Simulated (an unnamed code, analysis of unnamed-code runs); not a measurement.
# The hydrogen interstitial H_i (bond centre, by Br) in LiBr (Fm-3m) at charge +1

How does the lattice of LiBr (Fm-3m) respond to H_i (bond centre, by Br) at charge +1, and which states lie at the filling edge? The model is a cell of 54 host atoms with 1 H put in.

Main program and level: unnamed code; plane-wave PAW DFT, PBE; relaxation and single points of a defect supercell at fixed charge in a uniform background.

## 1. The structure

The cell holds 55 atoms: 27 Li, 27 Br and 1 H. Cell: a = 11.686 Å, b = 11.686 Å, c = 11.686 Å, α = 60.0°, β = 60.0°, γ = 60.0°. It derives from LiBr (space group Fm-3m). Nearest the centre at fractional (0.417, 0.583, 0.583): H55 at 0.00 Å, Br28 at 1.38 Å, Li35 at 1.38 Å, Li51 at 3.08 Å, Li47 at 3.08 Å, Li29 at 3.08 Å, Li33 at 3.08 Å, Br16 at 3.08 Å. The cell carries charge +1.

As a file:

```xyz
55
Lattice="0.0000 8.2633 8.2633 8.2633 0.0000 8.2633 8.2633 8.2633 0.0000" Properties=species:S:1:pos:R:3 pbc="T T T"
Li    0.0000    0.0000    0.0000
Br    2.7544    2.7544    2.7544
Li    2.7544    2.7544    0.0000
Br    5.5089    5.5089    2.7544
Li    5.5089    5.5089    0.0000
Br    8.2633    8.2633    2.7544
Li    2.7544    0.0000    2.7544
Br    5.5089    2.7544    5.5089
Li    5.5089    2.7544    2.7544
Br    8.2633    5.5089    5.5089
Li    8.2633    5.5089    2.7544
Br   11.0178    8.2633    5.5089
Li    5.5089    0.0000    5.5089
Br    8.2633    2.7544    8.2633
Li    8.2633    2.7544    5.5089
Br   11.0178    5.5089    8.2633
Li   11.0178    5.5089    5.5089
Br   13.7722    8.2633    8.2633
Li    0.0000    2.7544    2.7544
Br    2.7544    5.5089    5.5089
Li    2.7544    5.5089    2.7544
Br    5.5089    8.2633    5.5089
Li    5.5089    8.2633    2.7544
Br    8.2633   11.0178    5.5089
Li    2.7544    2.7544    5.5089
Br    5.5089    5.5089    8.2633
Li    5.5089    5.5089    5.5089
Br    8.2633    8.2633    8.2633
Li    8.2633    8.2633    5.5089
Br   11.0178   11.0178    8.2633
Li    5.5089    2.7544    8.2633
Br    8.2633    5.5089   11.0178
Li    8.2633    5.5089    8.2633
Br   11.0178    8.2633   11.0178
Li   11.0178    8.2633    8.2633
Br   13.7722   11.0178   11.0178
Li    0.0000    5.5089    5.5089
Br    2.7544    8.2633    8.2633
Li    2.7544    8.2633    5.5089
Br    5.5089   11.0178    8.2633
Li    5.5089   11.0178    5.5089
Br    8.2633   13.7722    8.2633
Li    2.7544    5.5089    8.2633
Br    5.5089    8.2633   11.0178
Li    5.5089    8.2633    8.2633
Br    8.2633   11.0178   11.0178
Li    8.2633   11.0178    8.2633
Br   11.0178   13.7722   11.0178
Li    5.5089    5.5089   11.0178
Br    8.2633    8.2633   13.7722
Li    8.2633    8.2633   11.0178
Br   11.0178   11.0178   13.7722
Li   11.0178   11.0178   11.0178
Br   13.7722   13.7722   13.7722
H     9.6405    8.2633    8.2633
```

The host's dielectric constants go in as inputs: 3.56 for the electrons alone, 12.63 with the ions, from a response run on this crystal (DFPT, PBEsol) at that run's own cell.

The cell's shortest repeat is 11.7 Å.

## 2. Relaxing the atoms, PBE

Random displacements of about 0.05 Å break the site symmetry at the start, so that the relaxation can reach a distorted minimum if there is one. Forces are taken at the zone centre alone. The cell holds 1 electron fewer than the neutral one, with a uniform background that keeps it neutral on the whole.

Contents of qp1.relax_smeared/input.yaml:

```yaml
crystal:
  lattice:
    - [0.0, 2.75444022, 2.75444022]
    - [2.75444022, 0.0, 2.75444022]
    - [2.75444022, 2.75444022, 0.0]
  atoms:
    - { symbol: Li, position: [0.0, 0.0, 0.0] }
    - { symbol: Br, position: [0.5, 0.5, 0.5] }
  supercell: [3, 3, 3]
  defects:
    - { interstitial: { symbol: H, position: [0.416667, 0.583333, 0.583333] } }
total_charge: 1
basis:
  ecutwfc: 420
  xc_grid: 2
hamiltonian:
  xc: pbe
kpoints:
  mp_grid: { grid: [1, 1, 1] }
scf:
  occupations: { method: fermi_dirac, width: 0.01 }
  max_iter: 100
output:
  forces: true
  charged_corrections: { epsilon: 3.56, static_epsilon: 12.63 }
relax:
  f_tol: 0.01
  max_steps: 80
  random_displacement: { amplitude: 0.05, seed: 7434 }
checkpoint:
  write: "../qp1.relax_smeared.run"
  compress: false
  write_wavefunctions: true
  write_every: 100000
```

Launch:

```bash
dft run input.yaml --threads 4 --pin off --max-ram 7536MiB --backend cpu --events-out ev --progress --plain --runs-dir out
```

Numbers of over 12 decimals in the logs are rounded to 6 here.

Log:

```text
[... repeated set-up lines and file paths are left out, and long positions are rounded to six places ...]
Engine: dft, aarch64-unknown-linux-gnu
Pseudopotentials: kind: paw
Pseudopotential: Li, paw, valence charge 3, recommended cutoff 420 eV (normal), Li.paw
Pseudopotential: Br, paw, valence charge 7, recommended cutoff 420 eV (normal), Br.paw
Pseudopotential: H, paw, valence charge 1, recommended cutoff 420 eV (normal), H.paw
Functional definition: PBE
  parameter kappa = 0.804
  parameter beta = 0.066725
  exchange = pbe_x(kappa = kappa, mu = beta*pi^2/3)
  correlation = pbe_c(beta = beta)
Crystal: 55 atoms, lattice volume = 1128.480 Å³
Basis set: ecut = 420 eV, 22123 PW (Γ), exchange–correlation on 160×160×160 points (8 copies of the dense FFT grid, shifted against one another)
Bands: 190, of which v1, the nominal top of the filled ones, is band 135 counted from 1 (134 counted from 0)
Symmetry: 1 space group operations
k-points: 1
Non-local potential: Li, projectors of the file, l = 0: 3, l = 1: 2, l = 2: 1
Non-local potential: Br, projectors of the file, l = 0: 2, l = 1: 2, l = 2: 2
Non-local potential: H, projectors of the file, l = 0: 2, l = 1: 1
PAW form: soft (Blöchl's): semilocal exchange-correlation on the pseudo side does not see the compensation charge
PAW one-centre angular grid: Li, 110 points (default); XC on 64 Gauss nodes
PAW one-centre angular grid: Br, 110 points (default); XC on 64 Gauss nodes
PAW one-centre angular grid: H, 110 points (default); XC on 64 Gauss nodes
Initial density: superposition of atomic densities (neutral atoms scaled as one to the charged cell's electrons: chi_scale 0, normalization atom), corrected by the library's trained network
Initial wavefunctions: pseudopotential atomic-orbital guess
Functional: x = pbe(κ = 0.804, μ = 0.219515), c = pbe(β = 0.066725)
SCF iter   1: F=—  HF=-80770.311329 eV  |F-HF|=—  |Δ(HF+E_count)|=         —  Δρ=3.97e-3  dr2=4.76e-1  ethr=1.77e-3  ⟨swp⟩=9.0  Hψ=993  notcnv=0  defer=31
preconditioner: auto → Resta (q_TF=auto, 2.150 Å⁻¹)  ε∞=2.9  [insulator: Δε(μ)=3.089 eV  Ē_g=11.709 eV  σ=0.010 eV  W_gap=1.00  n_scr=168 (ndim 8)  ℏωp=16.2 eV  f_vac=0.000  D(μ)=0.00/eV (n_scr^D=0)  ε∞_Penn≈2.9]
SCF iter   2: F=—  HF=-80770.175326 eV  |F-HF|=—  |Δ(HF+E_count)|=   1.36e-1  Δρ=1.87e-3  dr2=1.01e-1  ethr=1.76e-4  ⟨swp⟩=3.0  Hψ=312  notcnv=0  defer=46
SCF iter   3: F=—  HF=-80770.140057 eV  |F-HF|=—  |Δ(HF+E_count)|=   3.53e-2  Δρ=5.45e-4  dr2=6.75e-3  ethr=3.75e-5  ⟨swp⟩=3.0  Hψ=339  notcnv=0  defer=49
SCF iter   4: F=—  HF=-80770.139203 eV  |F-HF|=—  |Δ(HF+E_count)|=   8.54e-4  Δρ=1.26e-4  dr2=3.41e-4  ethr=2.50e-6  ⟨swp⟩=3.0  Hψ=369  notcnv=0  defer=49
SCF iter   5: F=—  HF=-80770.140071 eV  |F-HF|=—  |Δ(HF+E_count)|=   8.69e-4  Δρ=3.56e-5  dr2=1.87e-5  ethr=1.26e-7  ⟨swp⟩=2.0  Hψ=250  notcnv=0  defer=49
SCF iter   6: F=-80770.140080 eV  HF=-80770.140080 eV  |F-HF|=3.58e-7  |Δ(HF+E_count)|=   8.86e-6  Δρ=7.11e-6  dr2=7.61e-7  ethr=9.26e-10  ⟨swp⟩=6.0  Hψ=614  notcnv=0
SCF 1 converged in 6 iterations: F = -80770.140080 eV  dr2 = 7.61e-7
  greatest PAW one-centre occupation: 1.000 electrons in one spin orbital (limit 2), on the Li atom at site 2 (counted from 0), in its partial waves of l = 0
relax step   1: F+E_penalty+E_count = -80770.14008048 eV  Δ(F+E_penalty+E_count) = +0.000e0 eV  max|allowed force component| = 3.626e0 eV/Å  Δτ_max = 0.0000 Å  (6 SCF iters, dr2 threshold 2.50e-6 eV, accepted)
[... the SCF cycles and remarks between the steps are left out from here to the last step ...]
relax step   2: F+E_penalty+E_count = -80771.31813559 eV  Δ(F+E_penalty+E_count) = -1.178e0 eV  max|allowed force component| = 2.182e0 eV/Å  Δτ_max = 0.1926 Å  (5 SCF iters, dr2 threshold 1.00e-4 eV, accepted)
relax step   3: F+E_penalty+E_count = -80771.76962318 eV  Δ(F+E_penalty+E_count) = -4.515e-1 eV  max|allowed force component| = 1.433e0 eV/Å  Δτ_max = 0.2000 Å  (5 SCF iters, dr2 threshold 1.00e-4 eV, accepted)
relax step   4: F+E_penalty+E_count = -80772.04543130 eV  Δ(F+E_penalty+E_count) = -2.758e-1 eV  max|allowed force component| = 1.075e0 eV/Å  Δτ_max = 0.1983 Å  (4 SCF iters, dr2 threshold 1.00e-4 eV, accepted)
relax step   5: F+E_penalty+E_count = -80772.20392057 eV  Δ(F+E_penalty+E_count) = -1.585e-1 eV  max|allowed force component| = 7.596e-1 eV/Å  Δτ_max = 0.1949 Å  (4 SCF iters, dr2 threshold 1.00e-4 eV, accepted)
relax step   6: F+E_penalty+E_count = -80772.32094250 eV  Δ(F+E_penalty+E_count) = -1.170e-1 eV  max|allowed force component| = 2.969e-1 eV/Å  Δτ_max = 0.1987 Å  (4 SCF iters, dr2 threshold 1.00e-4 eV, accepted)
relax step   7: F+E_penalty+E_count = -80772.41408522 eV  Δ(F+E_penalty+E_count) = -9.314e-2 eV  max|allowed force component| = 2.273e-1 eV/Å  Δτ_max = 0.2000 Å  (5 SCF iters, dr2 threshold 1.35e-5 eV, accepted)
relax step   8: F+E_penalty+E_count = -80772.46295971 eV  Δ(F+E_penalty+E_count) = -4.887e-2 eV  max|allowed force component| = 2.382e-1 eV/Å  Δτ_max = 0.1951 Å  (5 SCF iters, dr2 threshold 7.89e-6 eV, accepted)
relax step   9: F+E_penalty+E_count = -80772.47770043 eV  Δ(F+E_penalty+E_count) = -1.474e-2 eV  max|allowed force component| = 1.014e-1 eV/Å  Δτ_max = 0.0752 Å  (4 SCF iters, dr2 threshold 3.33e-5 eV, accepted)
relax step  10: F+E_penalty+E_count = -80772.48902982 eV  Δ(F+E_penalty+E_count) = -1.133e-2 eV  max|allowed force component| = 1.731e-2 eV/Å  Δτ_max = 0.0878 Å  (5 SCF iters, dr2 threshold 1.86e-6 eV, accepted)
relax step  11: F+E_penalty+E_count = -80772.48967637 eV  Δ(F+E_penalty+E_count) = -6.466e-4 eV  max|allowed force component| = 3.024e-3 eV/Å  Δτ_max = 0.0296 Å  (5 SCF iters, accepted)
SCF iter   1: F=—  HF=-80772.488961 eV  |F-HF|=—  |Δ(HF+E_count)|=         —  Δρ=4.60e-4  dr2=1.57e-3  ethr=5.38e-6  ⟨swp⟩=8.0  Hψ=539  notcnv=0  defer=46
SCF iter   2: F=—  HF=-80772.488907 eV  |F-HF|=—  |Δ(HF+E_count)|=   5.33e-5  Δρ=2.45e-4  dr2=4.16e-4  ethr=5.80e-7  ⟨swp⟩=2.0  Hψ=285  notcnv=0  defer=46
SCF iter   3: F=—  HF=-80772.488931 eV  |F-HF|=—  |Δ(HF+E_count)|=   2.33e-5  Δρ=2.52e-5  dr2=9.56e-6  ethr=1.54e-7  ⟨swp⟩=2.0  Hψ=238  notcnv=0  defer=46
SCF iter   4: F=—  HF=-80772.489852 eV  |F-HF|=—  |Δ(HF+E_count)|=   9.21e-4  Δρ=7.80e-6  dr2=9.14e-7  ethr=3.54e-9  ⟨swp⟩=3.0  Hψ=280  notcnv=0  defer=46
SCF iter   5: F=-80772.489852 eV  HF=-80772.489852 eV  |F-HF|=3.25e-8  |Δ(HF+E_count)|=   4.42e-7  Δρ=1.93e-6  dr2=4.20e-8  ethr=3.70e-11  ⟨swp⟩=5.0  Hψ=611  notcnv=0
SCF 12 converged in 5 iterations: F = -80772.489852 eV  dr2 = 4.20e-8
relax step  12: F+E_penalty+E_count = -80772.48985198 eV  Δ(F+E_penalty+E_count) = -1.756e-4 eV  max|allowed force component| = 5.266e-3 eV/Å  Δτ_max = 0.0308 Å  (5 SCF iters, accepted)
NSCF: frozen V_eff on 1 k-points
the band table was solved once a step of the walk had ended and its energy, with any forces and stress, was formed, with the checks that follow a solve (1123 applications of the Hamiltonian). They found nothing against the state; [...]
SCF converged after 5 iterations
Free energy (F): -80772.489852 eV
Harris-Foulkes:  -80772.489852 eV  (|F-HF|=3.25e-8)
Internal energy: -80772.489852 eV  (E = F + TS)
E sigma→0 (E₀):  -80772.489852 eV
Fermi energy:    4.326971 eV
--- Per-component energies (eV) ---
  E_band       = -2761.467405
  E_kinetic    = 4216.711499
  E_local      = -8505.317601  (includes V_loc(G=0)·N_el)
  E_nonlocal   = 1002.220792
  E_hartree    = 2191.146428
  E_xc         = -7455.291567
  E_vxc        = -3200.396088  (∫ρ·V_xc dr)
  E_paw        = -61225.464292  (= ΣΔE_a)
  E_vpaw       = -656.978963  (= ΣTr[D̂ρ^β])
  E_aug_tail   = -0.000685  (compensation charges beyond the density's cutoff)
  E_ewald      = -10996.494426
  E_smearing   = -0.000000  (= −TS)
  E_closure    = -0.000000  (closes the sum)
  E_deformation_potential = 10.549245  (in the stress; not in F)
  Σ components = -80772.489852   (vs F -80772.489852, Δ=0.00e0)
--- Forces (eV/Å), atoms counted from 1 ---
  atom   1  Li    -0.00044918     0.00007325    -0.00023627
  atom   2  Br     0.00111520    -0.00052488     0.00083299
  [... 9 atoms left out ...]
  atom  12  Br     0.00526487     0.00049143    -0.00235904
  [... 15 atoms left out ...]
  atom  28  Br    -0.00172569     0.00024880     0.00354250
  atom  29  Li     0.00138762     0.00004348     0.00278109
  atom  30  Br     0.00037591    -0.00084110    -0.00133654
  [... 2 atoms left out ...]
  atom  33  Li    -0.00085707     0.00089309     0.00035717
  atom  34  Br     0.00138194    -0.00009609    -0.00114535
  atom  35  Li    -0.00191823    -0.00005103    -0.00110418
  [... 11 atoms left out ...]
  atom  47  Li    -0.00072845    -0.00081793     0.00028290
  [... 3 atoms left out ...]
  atom  51  Li     0.00031584    -0.00004848     0.00096712
  [... 3 atoms left out ...]
  atom  55  H     -0.00190152     0.00007668    -0.00107614
  max |Σ_I F_I| component: 5.88e-5 eV/Å
--- Charged-cell corrections in eV (Makov–Payne, q = +1.000 e, ε = 12.630) ---
  F (periodic)     = -80772.489852  (uncorrected; the corrections below are reported, never added to it)
  E_corr1          = +0.158147  (monopole, q²α_M/2εL)
  F Makov-Payne    = -80772.331705  (F + E_corr1; no measured alignment; for a localised charge, not one spread in a band: unchecked)
  no potential alignment in this run, which stands beside a crystal: run the host's input off dft write-host-input, and read the two finished runs by dft place-levels (neither reads a slab, a wire or a sheet, whose cell leaves a vacuum)
--- Band table (eV) ---
  k-point 0: bands = ["-42.4497", "-42.4481", "-42.4181", "-42.4180", [... 182 left out ...] "11.1724", "11.2362", "11.2428", "11.2472"]
--- Relaxed structure (12 steps of the walk, 12 accepted, 0 SCFs on fresh bases) ---
  F+E_penalty+E_count = -80772.48985198 eV   max|allowed force component| = 5.266e-3 eV/Å
  atoms:
    - { symbol: Li, position: [0.002054, 0.002002, -0.002785] }
    - { symbol: Br, position: [0.166176, 0.173118, 0.159181] }
    [... 9 atoms left out ...]
    - { symbol: Br, position: [0.189289, 0.501871, 0.809962] }
    [... 15 atoms left out ...]
    - { symbol: Br, position: [0.480978, 0.501961, 0.518303] }
    - { symbol: Li, position: [0.334514, 0.298928, 0.664767] }
    - { symbol: Br, position: [0.501792, 0.504771, 0.831484] }
    [... 2 atoms left out ...]
    - { symbol: Li, position: [0.326751, 0.676029, 0.324478] }
    - { symbol: Br, position: [0.504257, 0.838916, 0.495051] }
    - { symbol: Li, position: [0.334645, 0.704932, 0.664666] }
    [... 11 atoms left out ...]
    - { symbol: Li, position: [0.674829, 0.327958, 0.672508] }
    [... 3 atoms left out ...]
    - { symbol: Li, position: [0.679740, 0.682922, 0.319556] }
    [... 3 atoms left out ...]
    - { symbol: H, position: [0.335130, 0.502007, 0.664132] }
```

Wall time 37 s (4 threads of Arm Neoverse V2, shared host); peak memory 1.1 GiB; 2.3 min of CPU time.

Relaxation path:

```
step  energy less that of the first step (eV)  largest force component (eV/Å)
   1                                   0.0000                          3.6260
   2                                  -1.1781                          2.1816
   3                                  -1.6295                          1.4333
   4                                  -1.9054                          1.0754
   5                                  -2.0638                          0.7596
   6                                  -2.1809                          0.2969
   7                                  -2.2740                          0.2273
   8                                  -2.3229                          0.2382
   9                                  -2.3376                          0.1014
  10                                  -2.3489                          0.0173
  11                                  -2.3496                          0.0030
  12                                  -2.3498                          0.0053
```

The atoms that moved most (Å, from the sites as typed, ahead of the random displacement, the mean shift of all atoms taken out):

```
atom      dx     dy      dz  length
 H55  -0.004  0.000  -1.348   1.348
Li35   0.300  0.000   0.325   0.443
Li29  -0.299  0.000  -0.277   0.407
Br12  -0.177  0.000   0.200   0.267
Li51   0.021  0.000   0.240   0.241
Li13   0.221  0.000   0.045   0.225
Br28   0.168  0.000  -0.143   0.221
Li45  -0.214  0.000   0.004   0.214
```

The largest force component ends at 0.0053 eV/Å, within the tolerance of 0.01 eV/Å. The energy fell by 2.35 eV, counted from the randomly displaced start.

Neighbours of H55 at the end:

```
atom  distance (Å)
Br12         1.704
Br28         1.704
Li35         2.372
Li29         2.373
Br16         3.399
Br30         3.399
Br10         3.399
Br24         3.400
```

Among the atoms that came to bonding distance: Br12–H55 1.70 Å (from 3.08).

[end of part 1 of 2]

[Logs are printed without paths, hosts, clocks, repeated set-up lines and the standing remarks that a program may print on its own settings, such as how far it seeks lower states.]

[Hosts, paths, dates, database ids (printed as entryN), source tags and the programs' standing remarks are cut or masked in the printed files.]

[A defect's name tells the site on which it was built; relaxed atoms can leave that site.]

[For some hosts the program warned that the k-mesh of the response run may be too coarse for force constants and the static dielectric constant; such warnings are not shown here.]
